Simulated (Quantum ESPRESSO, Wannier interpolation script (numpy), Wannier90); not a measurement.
# Spin Hall response of HfC, part 2 of 2

How well does HfC turn a charge current into a spin current?

Quantum ESPRESSO and Wannier90; PBE, plane waves, spinors with spin–orbit coupling; Wannier interpolation.

So far. Step 2 (The state with spin–orbit coupling): The run, held to time reversal, converged; its Fermi energy lies at 15.54 eV on this program's zero.

### 7. Check of the interpolation

Level of this step: PBE plane-wave DFT on spinors with spin-orbit coupling, PseudoDojo norm-conserving fully relativistic potentials; Wannier interpolation (Wannier90).

Before any sum the model is held against the path.

w.win

```
(the same file with)
geninterp = true
```

Run with:

```
$ OMP_NUM_THREADS=1 postw90.x w > geninterp.out
```

Log:

```text
[excerpt: banners, tables of k-points and intermediate centres left out]
                                    SYSTEM
                                    ------
                              Lattice Vectors (Ang)
                    a_1     0.000000   2.317139   2.317139
                    a_2     2.317139   0.000000   2.317139
                    a_3     2.317139   2.317139   0.000000
                   Unit Cell Volume:      24.88205  (Ang^3)
                        Reciprocal-Space Vectors (Ang^-1)
                    b_1    -1.355807   1.355807   1.355807
                    b_2     1.355807  -1.355807   1.355807
                    b_3     1.355807   1.355807  -1.355807
 *----------------------------------------------------------------------------*
 |   Site       Fractional Coordinate          Cartesian Coordinate (Ang)     |
 +----------------------------------------------------------------------------+
 | hf   1   0.00000   0.00000   0.00000   |    0.00000   0.00000   0.00000    |
 | c    1   0.50000   0.50000   0.50000   |    2.31714   2.31714   2.31714    |
 *----------------------------------------------------------------------------*
 *-------------------------------- POSTW90 -----------------------------------*
 |  Number of Wannier Functions               :                26             |
 |  Number of electrons per state             :                 1             |
 |  Scissor shift applied to conduction bands :             0.000             |
 |  Number of valence bands                   :       not defined             |
 |  Fermi energy (eV)                         :             0.000             |
 |  Output verbosity (1=low, 5=high)          :                 1             |
 |  Timing Level (1=low, 5=high)              :                 1             |
[... cut ...]
 |  Global interpolation k-points defined     :                 F             |
 *----------------------------------------------------------------------------*
 *----------------------------------------------------------------------------*
 *------------------------Generic Band Interpolation--------------------------*
 |  Compute Properties at given k-points      :                 T             |
 |  Calculate band gradients                  :                 F             |
 |  Write data into a single file             :                 T             |
 *----------------------------------------------------------------------------*
 *---------------------------------- K-MESH ----------------------------------*
 +----------------------------------------------------------------------------+
 |                    Distance to Nearest-Neighbour Shells                    |
 |                    ------------------------------------                    |
 |          Shell             Distance (Ang^-1)          Multiplicity         |
 |          -----             -----------------          ------------         |
 +----------------------------------------------------------------------------+
 | The b-vectors are chosen automatically                                     |
 | The following shells are used:                       1                     |
 +----------------------------------------------------------------------------+
 |                        Shell   # Nearest-Neighbours                        |
 |                        -----   --------------------                        |
 |                          1               8                                 |
 +----------------------------------------------------------------------------+
 | Completeness relation is fully satisfied [Eq. (B1), PRB 56, 12847 (1997)]  |
 +----------------------------------------------------------------------------+
 |                  b_k Vectors (Ang^-1) and Weights (Ang^2)                  |
 |                  ----------------------------------------                  |
 |            No.         b_k(x)      b_k(y)      b_k(z)        w_b           |
 |            ---        --------------------------------     --------        |
 +----------------------------------------------------------------------------+
 |                           b_k Directions (Ang^-1)                          |
 |                           -----------------------                          |
 |            No.           x           y           z                         |
 |            ---        --------------------------------                     |
 +----------------------------------------------------------------------------+
 Reading restart information from file w.chk :
 written on   at 23:58:26 ... done
 *---------------------------------------------------------------------------*
 |                      Generic Band Interpolation routines                  |
 *---------------------------------------------------------------------------*
 |                                All done.                                  |
 *---------------------------------------------------------------------------*
 *===========================================================================*
 *===========================================================================*
 All done: postw90 exiting
```

Wannier model against the run's bands. Electronic bands along the path, in eV, zero at the Fermi level; # counts the bands kept:

| point | #1 | #2 | #3 | #4 | #5 | #6 | #7 | #8 |
| --- | --- | --- | --- | --- | --- | --- | --- | --- |
| Γ | 0.93 | 0.93 | 1.13 | 1.13 | 1.13 | 1.13 | 1.35 | 1.35 |
| halfway | -3.54 | -3.54 | -0.53 | -0.53 | -0.46 | -0.46 | -0.23 | -0.23 |
| X | -2.60 | -2.60 | -1.78 | -1.78 | -0.17 | -0.17 | 0.20 | 0.20 |
| halfway | -2.75 | -2.75 | -2.19 | -2.19 | -0.58 | -0.58 | 0.39 | 0.39 |
| U | -3.56 | -3.56 | -2.68 | -2.68 | -1.58 | -1.58 | 1.71 | 1.71 |
| halfway | -3.89 | -3.89 | -2.72 | -2.72 | -2.21 | -2.21 | 3.80 | 3.80 |
| K | -3.56 | -3.56 | -2.68 | -2.68 | -1.58 | -1.58 | 1.71 | 1.71 |
| halfway | -3.73 | -3.73 | -2.28 | -2.28 | -1.92 | -1.92 | 2.90 | 2.90 |
| Γ | 0.93 | 0.93 | 1.13 | 1.13 | 1.13 | 1.13 | 1.35 | 1.35 |
| halfway | -3.00 | -3.00 | -1.75 | -1.75 | -1.69 | -1.69 | 3.04 | 3.04 |
| L | -6.10 | -6.10 | -3.03 | -3.03 | -2.94 | -2.94 | 5.51 | 5.51 |

The same for DFT:

| point | #1 | #2 | #3 | #4 | #5 | #6 | #7 | #8 |
| --- | --- | --- | --- | --- | --- | --- | --- | --- |
| Γ | 0.93 | 0.93 | 1.13 | 1.13 | 1.13 | 1.13 | 1.35 | 1.35 |
| X | -2.64 | -2.64 | -1.75 | -1.75 | -0.18 | -0.18 | 0.17 | 0.17 |
| U | -3.55 | -3.55 | -2.67 | -2.67 | -1.58 | -1.58 | 1.66 | 1.66 |
| K | -3.55 | -3.55 | -2.67 | -2.67 | -1.58 | -1.58 | 1.66 | 1.66 |
| Γ | 0.93 | 0.93 | 1.13 | 1.13 | 1.13 | 1.13 | 1.35 | 1.35 |
| L | -6.14 | -6.14 | -3.02 | -3.02 | -2.94 | -2.94 | 5.40 | 5.40 |

Read from the output:

- miss along the path near the Fermi energy, r.m.s.: 0.0161 eV
- miss along the path near the Fermi energy, largest: 0.0781 eV

### 8. Interpolation on dense meshes

The spin Berry curvature peaks sharply where spin–orbit coupling splits states near the Fermi energy, so the sum is repeated on finer meshes, and a temperature smooths the occupation step.

A script takes Wannier90's subspace and gauge as they are, with no iterations of its own, and reads the exact spin matrices. Pairs of states closer than 0.02 eV are damped in the spin and orbital sums (the key broadening serves the optics alone). Meshes are rounded to multiples of the Wannier mesh, and the results are averaged over the point group, which imposes its zeros and equalities. 

berry.in

```
seed = w
model = wannier90
reduce_mesh = true
fermi_energy = 15.54136
temperature = 300
threads = 4
electrons = 8
meshes = 35 35 35  80 80 80  115 115 115
outer_window = 3.03 56.07
frozen_window = 3.03 18.54
broadening = 0.05
```

Run with:

```
$ python berry.py berry.in
```

Log:

```text
Wannier interpolation of Berry-phase quantities

 bands 54, functions 26, k-points 125 (5 5 5), neighbours 8
 states in the outer window: 46 to 52; frozen: 8 to 14
 subspace: Omega_I = 21.3855 A^2 [...]; least singular value of the projections 3.21e-02; [...]; share on the trial orbitals 0.9659
 total spread 38.0546 A^2
   n      centre (A)                     spread (A^2)
   1    0.0000    0.0000    0.0000     2.3104
   2    0.0000    0.0000    0.0000     2.3104
   3    0.0000    0.0000    0.0000     2.4741
   4    0.0000    0.0000    0.0000     2.4741
   5    0.0000    0.0000    0.0000     2.4742
   6    0.0000    0.0000    0.0000     2.4742
[...]
sums are averaged over 96 operations of the point group (48 with time reversal)
 Fermi level of the model for 8 electrons at 300 K: 15.6510 eV (+110 meV from the typed one)
 model ready

 anomalous Hall conductivity at the Fermi level (S/cm)
   mesh            T = 0: yz          zx          xy    |  T: yz          zx          xy       points summed
   35   35   35          0.0         0.0         0.0  |         0.0         0.0         0.0     42875
   80   80   80          0.0         0.0         0.0  |         0.0         0.0         0.0     18125
  115  115  115          0.0         0.0         0.0  |         0.0         0.0         0.0     45500
 mesh 35 35 35: spin Hall z:xy x:yz y:zx    -566.1    -566.1    -566.1; orbital     640.9     640.9     640.9; Nernst   0.000   0.000   0.000
 mesh 80 80 80: spin Hall z:xy x:yz y:zx    -565.9    -565.9    -565.9; orbital     640.1     640.1     640.1; Nernst   0.000   0.000   0.000
 mesh 115 115 115: spin Hall z:xy x:yz y:zx    -565.8    -565.8    -565.8; orbital     639.8     639.8     639.8; Nernst   0.000   0.000   0.000
 largest part removed by the averaging on the shifted mesh 35 35 35 (noise of model and mesh): ahc 0, shc 2, ohc 19

 at the Fermi level, T = 300 K: states below 8.000, density of states 0.269 /eV a cell
[...]
plasma energies xx yy zz (eV):    3.275    3.275    3.275
[...]
spin Hall conductivity ((hbar/e) S/cm); rows current, columns field
   x         0.0        0.0        0.0
             0.0        0.0     -565.8
             0.0      565.8        0.0
   y         0.0        0.0      565.8
             0.0        0.0        0.0
          -565.8        0.0        0.0
   z         0.0     -565.8        0.0
           565.8        0.0        0.0
             0.0        0.0        0.0
 orbital (atom-centred) Hall conductivity ((hbar/e) S/cm); rows current, columns field
   x         0.0        0.0        0.0
             0.0        0.0      639.8
             0.0     -639.8        0.0
   y         0.0        0.0     -639.8
             0.0        0.0        0.0
           639.8        0.0        0.0
   z         0.0      639.8        0.0
          -639.8        0.0        0.0
             0.0        0.0        0.0
[...]
done
```

Counting electrons on the dense mesh moves the Fermi energy by +110 meV from the typed one; the mesh and smearing of the self-consistent run and the miss of the model all enter. All sums of the script use the moved value.

The model follows the run's bands within 1.5 eV of the Fermi energy to 16 meV r.m.s. and 78 meV at worst, inside the 50 and 400 meV that were set as limits.

On the meshes from coarse to fine the spin Hall component z:xy at 300 K reads -566, -566 and -566 (hbar/e) S/cm. The last step changes it by under 1 %, so at the Fermi energy the sum has settled for this model.

T = 300 K, mesh [115, 115, 115]. Spin Hall conductivity, z:xy = x:yz = y:zx against shift of the Fermi energy, zero at the neutral filling:

shift of the Fermi energy (eV), spin Hall conductivity, z:xy = x:yz = y:zx ((hbar/e) S/cm) and a bar from the least value:
```
    -1.50        -10 ##############################
    -1.40        -18 ##############################
    -1.35        -23 ##############################
    -1.25        -36 #############################
    -1.20        -45 #############################
    -1.10        -67 ############################
    -1.00        -97 ###########################
    -0.95       -116 ###########################
    -0.85       -168 #########################
    -0.75       -248 #######################
    -0.70       -309 #####################
    -0.60       -558 #############
    -0.55       -709 ########
    -0.45       -882 ##
    -0.35       -960 
    -0.30       -947 
    -0.20       -829 ####
    -0.10       -698 ########
    -0.05       -634 ##########
     0.00       -566 ############
     0.05       -487 ###############
     0.10       -402 ##################
     0.20       -287 #####################
     0.30       -222 #######################
     0.35       -199 ########################
     0.45       -160 #########################
     0.55       -128 ##########################
     0.60       -117 ###########################
     0.70       -107 ###########################
     0.75       -106 ###########################
     0.85       -107 ###########################
     0.95       -111 ###########################
     1.00       -112 ###########################
     1.10       -110 ###########################
     1.20       -107 ###########################
     1.25       -102 ###########################
     1.35        -75 ############################
     1.40        -63 ############################
     1.50        -51 #############################
```

### 9. Spin Hall conductivity by postw90

postw90 gives one component by its own formula, as a check of size and sign.

w.win

```
(the same file with)
berry = true
berry_task = shc
shc_method = qiao
berry_kmesh = 20 20 20
shc_alpha = 1
shc_beta = 2
shc_gamma = 3
kubo_adpt_smr = false
kubo_smr_fixed_en_width = 0.05
fermi_energy_min = 14.5414
fermi_energy_max = 16.5414
fermi_energy_step = 0.1
```

Run with:

```
$ OMP_NUM_THREADS=1 mpirun -n 4 postw90.x w > shc.out
```

Log:

```text
[excerpt: banners, tables of k-points and intermediate centres left out]
                                    SYSTEM
                                    ------
                              Lattice Vectors (Ang)
                    a_1     0.000000   2.317139   2.317139
                    a_2     2.317139   0.000000   2.317139
                    a_3     2.317139   2.317139   0.000000
                   Unit Cell Volume:      24.88205  (Ang^3)
                        Reciprocal-Space Vectors (Ang^-1)
                    b_1    -1.355807   1.355807   1.355807
                    b_2     1.355807  -1.355807   1.355807
                    b_3     1.355807   1.355807  -1.355807
 *----------------------------------------------------------------------------*
 |   Site       Fractional Coordinate          Cartesian Coordinate (Ang)     |
 +----------------------------------------------------------------------------+
 | hf   1   0.00000   0.00000   0.00000   |    0.00000   0.00000   0.00000    |
 | c    1   0.50000   0.50000   0.50000   |    2.31714   2.31714   2.31714    |
 *----------------------------------------------------------------------------*
 *-------------------------------- POSTW90 -----------------------------------*
 |  Number of Wannier Functions               :                26             |
 |  Number of electrons per state             :                 1             |
 |  Scissor shift applied to conduction bands :             0.000             |
 |  Number of valence bands                   :       not defined             |
 |  Fermi energy     :      21 steps from   14.541 to   16.541 eV             |
 |  Output verbosity (1=low, 5=high)          :                 1             |
 |  Timing Level (1=low, 5=high)              :                 1             |
[... cut ...]
 +----------------------------------------------------------------------------+
 | Completeness relation is fully satisfied [Eq. (B1), PRB 56, 12847 (1997)]  |
 +----------------------------------------------------------------------------+
 |                  b_k Vectors (Ang^-1) and Weights (Ang^2)                  |
 |                  ----------------------------------------                  |
 |            No.         b_k(x)      b_k(y)      b_k(z)        w_b           |
 |            ---        --------------------------------     --------        |
 +----------------------------------------------------------------------------+
 |                           b_k Directions (Ang^-1)                          |
 |                           -----------------------                          |
 |            No.           x           y           z                         |
 |            ---        --------------------------------                     |
 +----------------------------------------------------------------------------+
 Reading restart information from file w.chk :
 written on   at 23:58:26 ... done
 Reading overlaps from w.mmn in get_AA_R
 Reading spin matrices from w.spn in get_SS_R : Created
 Reading spin matrices from w.spn in get_SHC_R : Created
 Reading overlaps from w.mmn in get_SHC_R
 Properties calculated in module  b e r r y
   * Spin Hall Conductivity
     Qiao's SHC (Phys.Rev.B 98.214402)
     Fermi energy scan
 Calculation started
 Interpolation grid: 20 20 20
 Using fixed smearing
       fixed smearing width    0.050 eV
 Output data files related to Spin Hall conductivity:
   * w-shc-fermiscan.dat
 All done: postw90 exiting
```

T = 0 K, mesh [20, 20, 20]. Table of spin Hall conductivity, z:xy by shift of the Fermi energy, zero at the Fermi energy typed for the model:

| shift of the Fermi energy (eV) | spin Hall conductivity, z:xy ((hbar/e) S/cm) |
| --- | --- |
| -1.000 | -42.2 |
| -0.900 | -64.5 |
| -0.800 | -87.7 |
| -0.700 | -139 |
| -0.600 | 26.2 |
| -0.500 | -1323 |
| -0.400 | -797 |
| -0.300 | -869 |
| -0.200 | -829 |
| -0.100 | -760 |
| 0.000 | -698 |
| 0.100 | -562 |
| 0.200 | -412 |
| 0.300 | -182 |
| 0.400 | -172 |
| 0.500 | -134 |
| 0.600 | -113 |
| 0.700 | -131 |
| 0.800 | -89.6 |
| 0.900 | -71.1 |
| 1.000 | -73.8 |

The scan is centred on the Fermi energy typed for the model. At zero temperature and on this coarse mesh it is a rough check: at zero shift it gives -698, and the dense sum at 300 K gave -566 for this component, at a Fermi energy moved by +110 meV. The two also damp close pairs of states differently (0.05 and 0.02 eV), which matters where spin–orbit splittings are that small.

### 10. A check by hand

The volume an atom is 12.44 Å³, and its cube root, d = 2.32 Å, serves as a length scale. One conductance quantum over that length gives (e²/h)/d = 3.874×10⁻⁵ S / 2.32×10⁻⁸ cm = 1670 S/cm. The computed -566 (ħ/e) × S/cm is -0.34 of that. For a sample with a resistivity of 50 μΩ cm (σ = 2×10⁴ S/cm, a value assumed for the example) the spin Hall angle, θ = (2e/ħ) σ_s/σ, would be 2 × -566/20000 = -5.7 %; authors who leave out the factor 2 quote half of that.

### 11. Outcome

```
spin Hall conductivity z:xy (spin:current,field) at 300 K : -566 (hbar/e) S/cm
Wannier functions                                         : 26, miss along the path 16 meV r.m.s. near the Fermi energy
```

In words: The spin Hall conductivity z:xy is -566 (hbar/e) S/cm, a sizeable value. Within ±1.0 eV this spin Hall component is largest in size, about -960, with the Fermi energy shifted by -0.35 eV; away from zero shift the mesh wasn't checked. Only the intrinsic part is computed; wherever there are carriers, scattering adds side-jump and skew parts of either sign. The cell comes from a database of computed structures and need not be a phase that has been made.

[Logs and program files are shortened in this print: banners, set-up blocks, solver, clock and traceback lines can be left out without a mark of their own.]

[Logs are printed without paths, hosts, clocks, repeated set-up lines and the standing remarks that a program may print on its own settings, such as how far it seeks lower states.]

[Hosts, paths, dates, database ids (printed as entryN), source tags and the programs' standing remarks are cut or masked in the printed files.]

[Where a cell is said to come from a database of computed structures, the database is the Materials Project.]

[Lattice constants of own cells that a recipe calls measured were typed without a cited source.]

[This study's Quantum ESPRESSO runs used version 7.5.]
